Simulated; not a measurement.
# Angle-resolved view of monolayer T-SnSe2, part 4 of 4

Aim: the bands that angle-resolved photoemission would see on monolayer T-SnSe2, and the vacuum level. Spin–orbit coupling is left out of the bands unless a step names it.

DFT, LDA, plane-wave PAW, default files, scalar-relativistic.

So far. Step 4 (Bands by layer): The largest force component on a free atom is 0.096 eV/Å. The relaxation held a dispersion term that this run leaves out, so the two needn't agree; the term doesn't enter the levels. At the Fermi level the DOS is 0.00 states/eV a cell, a small value.

## Step 5: A slab without images along the normal

Cutting the Coulomb interaction along the normal removes the images by another route.

The input, input.yaml:

```yaml
crystal:
  lattice:
    - [3.7329506335, 0.0, 0.0]
    - [-1.8664753168, 3.2328300797, 0.0]
    - [0.0, 0.0, 18.055728]
  atoms:
    - { symbol: Se, position: [0.3333333333, 0.6666666667, 0.5876043402] }
    - { symbol: Sn, position: [0.0, 0.0, 0.5] }
    - { symbol: Se, position: [0.6666666667, 0.3333333333, 0.4123956598] }
  periodic: [true, true, false]
kpoints:
  mp_grid: { grid: [12, 12, 1] }
scf:
  occupations: { method: fermi_dirac, width: 0.02 }
  n_extra_bands: 8
hamiltonian:
  xc: lda
  pseudopotentials: { kind: paw }
output:
  forces: true
  write_potential: true
  volumetric_format: []
  dos:
    projected: true
    de: 0.05
    e_range: [-30, 12]
    method: { smearing: { sigma: 0.12, scheme: gaussian } }
```

On the command line:

```bash
dft run input.yaml --threads 2 --pin off --max-ram 4096MiB --backend cpu --events-out ev --progress --plain --runs-dir out
```

Numbers of over 12 decimals in the logs are rounded to 6 here.

Output:

```text
Warning: crystal.periodic: the lattice vector that does not repeat stood 0.000° off the slab's normal, 18.056 Å along it as the deck builds it. The run solves the slab on a vector along the normal, 30.127 Å long, with every atom where it was (on the deck's vector they left 14.89 Å outside them, and the widest stretch free of ions among them is 1.58 Å). A fractional position that the run reports is one of the run's ce [...]
crystal.periodic: the lattice vector that does not repeat stood 0.000° off the slab's normal, 18.056 Å along it as the deck builds it. The run solves the slab on a vector along the normal, 30.127 Å long, with every atom where it was (on the deck's vector they left 14.89 Å outside them, and the widest stretch free of ions among them is 1.58 Å). A fractional position that the run reports is one of the run's cell, which [...]
[...]
Crystal: 3 atoms, lattice volume = 363.573 Å³
Basis set: ecut = 420 eV, 7121 PW (Γ)
Bands: 31, of which v1, the nominal top of the filled ones, is band 23 counted from 1 (22 counted from 0)
Symmetry: 12 space group operations
[...]
k-points: 19 of 144
[...]
SCF iter   1: F=—  HF=-16646.863373 eV  |F-HF|=—  |Δ(HF+E_count)|=         —  Δρ=2.68e-3  dr2=1.36e-2  ethr=1.77e-3  ⟨swp⟩=14.6  Hψ=4101  notcnv=0  defer=2
[...]
SCF iter   7: F=-16646.857971 eV  HF=-16646.857971 eV  |F-HF|=1.66e-8  |Δ(HF+E_count)|=   4.85e-8  Δρ=2.44e-6  dr2=5.85e-8  ethr=2.17e-10  ⟨swp⟩=24.8  Hψ=5746  notcnv=0
SCF 1 converged in 7 iterations: F = -16646.857971 eV  dr2 = 5.85e-8
[...]
SCF converged after 7 iterations
Free energy (F): -16646.857971 eV
[...]
Internal energy: -16646.857971 eV  (E = F + TS)
E sigma→0 (E₀):  -16646.857971 eV
Fermi energy:    -5.699911 eV
[...]
--- Forces (eV/Å), atoms counted from 1 ---
  atom   1  Se     0.00000000     0.00000000     0.09617771
  atom   2  Sn     0.00000000    -0.00000000     0.00000000
  atom   3  Se    -0.00000000     0.00000000    -0.09617771
  max |Σ_I F_I| component: 1.39e-17 eV/Å
--- Band table (eV; the first three rows and the last of 19) ---
  k-point 0: bands = [... 19 lower, -6.5455, -6.5455, -6.1029, -6.1029, -4.3603, -2.9647, -1.3890, -1.3890, ... 4 higher]
  k-point 1: bands = [... 19 lower, -7.2439, -6.7972, -6.5378, -6.0440, -3.9296, -2.4764, -1.5921, -1.2082, ... 4 higher]
  k-point 2: bands = [... 19 lower, -7.4843, -7.2641, -7.2330, -6.0613, -3.6755, -2.2173, -1.0321, -0.7938, ... 4 higher]
  k-point 18: bands = [... 19 lower, -10.0531, -9.6940, -7.1096, -7.1096, -4.2875, -0.9172, -0.9172, 0.6246, ... 4 higher]
  the weakly bound empty levels are not read free of the cell's end (no_gap_told)
```

Wall time 7 s (2 threads of Arm Neoverse V2, shared host); peak memory 0.58 GiB.

Numbers from this step:

```yaml
fermi_energy: -5.700 eV
gap_by_band_count: 0.6670 eV
```

The DOS has structure finer than the step of the table below, so its rows give means over 1 eV, whole bins alone (the curve runs from -23.4 to 5.97 eV). Peaks (eV: height): total -21.5: 36.1, -12.2: 4.93, -1.3: 4.66, 4.9: 5.42; Se 4p -3.0: 2.89, -2.7: 1.80, -1.3: 4.43, -0.9: 3.56; Se 4s -12.2: 4.38; Sn 5p -3.0: 0.906, 4.1: 1.61, 4.9: 2.38, 5.3: 1.82; Sn 5s -7.7: 1.23, -6.4: 0.498, 1.5: 0.725, 2.0: 0.526.

DOS against E, zero at the Fermi level; means over each step; values in states/eV/cell:

```
E (eV)    total   Se 4p    Se 4s    Sn 5p    Sn 5s    Sn 4d
   -22     4.47  0.0141   0.0131  0.00152   2.1e-4     4.44
   -21     5.53  0.0112  0.00588  0.00137   1.4e-4     5.51
   -20        0       0        0        0        0        0
   -19        0       0        0        0        0        0
   -18        0       0        0        0        0        0
   -17        0       0        0        0        0        0
   -16        0       0        0        0        0        0
   -15  0.00708  2.9e-4  0.00453   1.3e-4  0.00212        0
   -14    0.659  0.0304    0.416   0.0701    0.141   3.2e-4
   -13     1.61  0.0321     1.19    0.299   0.0787  0.00388
   -12     1.73  0.0109     1.51    0.157   0.0280   0.0165
   -11        0       0        0        0        0        0
   -10        0       0        0        0        0        0
    -9        0       0        0        0        0        0
    -8    0.705   0.247   0.0462   5.0e-4    0.407   7.9e-4
    -7    0.917   0.301    0.164  0.00113    0.445   6.5e-4
    -6    0.378   0.140    0.105   1.3e-4    0.130   3.3e-4
    -5     1.01   0.607   0.0403    0.347   3.0e-4   8.8e-4
    -4     1.39   0.895   0.0570    0.405   0.0124  0.00220
    -3     2.23    1.60   0.0714    0.511   0.0208  0.00242
    -2     1.88    1.61   0.0255    0.206   0.0157  0.00422
    -1     3.24    3.08   0.0147   0.0866   0.0126   0.0133
     0    0.352   0.304   8.4e-4  0.00211   0.0342  0.00120
     1     1.02   0.609  0.00672   0.0316    0.328   6.2e-4
     2    0.884   0.526  0.00944   0.0308    0.292   3.2e-4
     3    0.156  0.0193   0.0243   0.0985   3.8e-4        0
     4     1.83   0.433    0.129     1.02  0.00973   1.2e-4
     5     3.96   0.958   0.0947     1.63  0.00367   2.3e-4
```

From the Fermi level. The planar mean, electrostatic potential by z:

```
z (Å)  planar mean, electrostatic potential (eV)
    0                                       5.70
    1                                       5.70
    2                                       5.70
    3                                       5.70
    4                                       5.70
    5                                       5.67
    6                                       5.12
    7                                      -1.46
    8                                      -4.19
    9                                      -1.40
   10                                      -4.36
   11                                      -1.71
   12                                       5.01
   13                                       5.67
   14                                       5.70
   15                                       5.70
   16                                       5.70
   17                                       5.70
   18                                       5.70
   19                                       5.70
   20                                       5.70
   21                                       5.70
   22                                       5.70
   23                                       5.70
   24                                       5.70
   25                                       5.70
   26                                       5.70
   27                                       5.70
   28                                       5.70
   29                                       5.70
```

The work function move by 0.00 eV at most against the base run, so this change doesn't matter for them.

## Step 6: Summary of results

```json
{
  "work function": "5.70 eV"
}
```

**Reading.** The Fermi level of monolayer T-SnSe2 lies 5.70 eV below the vacuum. At 1486.7 eV the valence spectrum has its highest listed peaks within 13 eV at 1.2 eV (Se 4p), 3.0 eV (Se 4p), 4.7 eV (Se 4p), 7.6 eV (Sn 5s) and 12.3 eV (Se 4s), and the deeper Sn 4d line at 21.5 eV is higher still (without the spin–orbit splitting that a measurement shows). The shell named is the one with most of the intensity, cross sections included, not always the one with most states there. In the main run, from 1486.7 eV towards hard X-rays the Se 4s share grows by 16 points, as its cross section falls more slowly with photon energy than those of the shells it gains on. With Coulomb interaction cut along the normal, the gap goes from 0.67 to 0.67 eV. Semilocal functionals put filled localised shells such as Sn 4d too near the top of the filled states. Where the gap is narrow, the read-outs count from the Fermi level, which lies inside the gap. Spin–orbit coupling is left out, which matters for the heavy atoms here.

[Logs are printed without paths, hosts, clocks, repeated set-up lines and the standing remarks that a program may print on its own settings, such as how far it seeks lower states.]

[Hosts, paths, dates, database ids (printed as entryN), source tags and the programs' standing remarks are cut or masked in the printed files.]

[Maps of the electrostatic potential energy from the program leave out the sawtooth potential of an applied field or a dipole correction, so their vacuum need not be flat; work functions include it.]
